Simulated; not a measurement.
Computed results, one entry a study.

```cif
data_mgs
_symmetry_space_group_name_H-M 'Fm-3m'
_symmetry_Int_Tables_number 225
_cell_length_a 5.2297
_cell_length_b 5.2297
_cell_length_c 5.2297
_cell_angle_alpha 90.000
_cell_angle_beta 90.000
_cell_angle_gamma 90.000
_cell_volume 143.03
loop_
_atom_site_label
_atom_site_type_symbol
_atom_site_symmetry_multiplicity
_atom_site_Wyckoff_symbol
_atom_site_fract_x
_atom_site_fract_y
_atom_site_fract_z
_atom_site_occupancy
Mg1 Mg 4 a 0.00000 0.00000 0.00000 1
S1 S 4 b 0.50000 0.00000 0.00000 1
_calc_subject 'MgS (Niningerite, Fm-3m): phonons and vibrational spectra'
_calc_method 'DFT PBE, scalar-relativistic, plane waves, PAW'
_calc_program 'unnamed code'
_calc_settings_of_one_run 'cutoff 420 eV, 8×8×8 k-mesh, 4×4×4 q-mesh, fixed occupations'
_calc_cost '5 runs, 75 s in all on 4 threads of Arm Neoverse V1, shared host (the runs of this entry)'
_calc_notes 'With the macroscopic field of the longitudinal modes the top of the zone-centre spectrum lies at 389 cm⁻¹, against 224 cm⁻¹ without it. These are harmonic frequencies at zero temperature: anharmonic shifts, linewidths and thermal expansion are left out.'
_calc_space_group_after_relaxation_within_0p01_a 'Fm-3m'
_calc_volume_per_atom '17.9 Å³'
_calc_gap_on_the_k_mesh '2.76 eV'
_calc_highest_optical_mode_at_the_zone_centre_no_lo_to_term '224 cm⁻¹'
_calc_top_of_the_zone_centre_spectrum_with_the_field '389 cm⁻¹'
_calc_lowest_optical_zone_centre_mode '224 cm⁻¹'
_calc_mean_high_frequency_dielectric_constant '5.41'
_calc_mean_static_dielectric_constant '16.4'
_calc_largest_born_charge_third_of_the_trace '2.35 e'
_calc_lowest_mode_on_the_q_mesh_acoustic_modes_at_gamma_apart '108 cm⁻¹'
_calc_highest_frequency_on_the_path_or_at_a_solved_wavevector '389 cm⁻¹'
_calc_zero_point_energy_per_atom '40.2 meV'
_calc_heat_capacity_at_300_k '22.7 J/(mol atoms K)'
_calc_vibrational_entropy_at_300_k '26.4 J/(mol atoms K)'
_calc_debye_temperature_second_moment '419 K'
_calc_imaginary_modes_on_the_4x4x4_q_mesh 'none'
```

[Logs are printed without paths, hosts, clocks, repeated set-up lines and the standing remarks that a program may print on its own settings, such as how far it seeks lower states.]

[Hosts, paths, dates, database ids (printed as entryN), source tags and the programs' standing remarks are cut or masked in the printed files.]
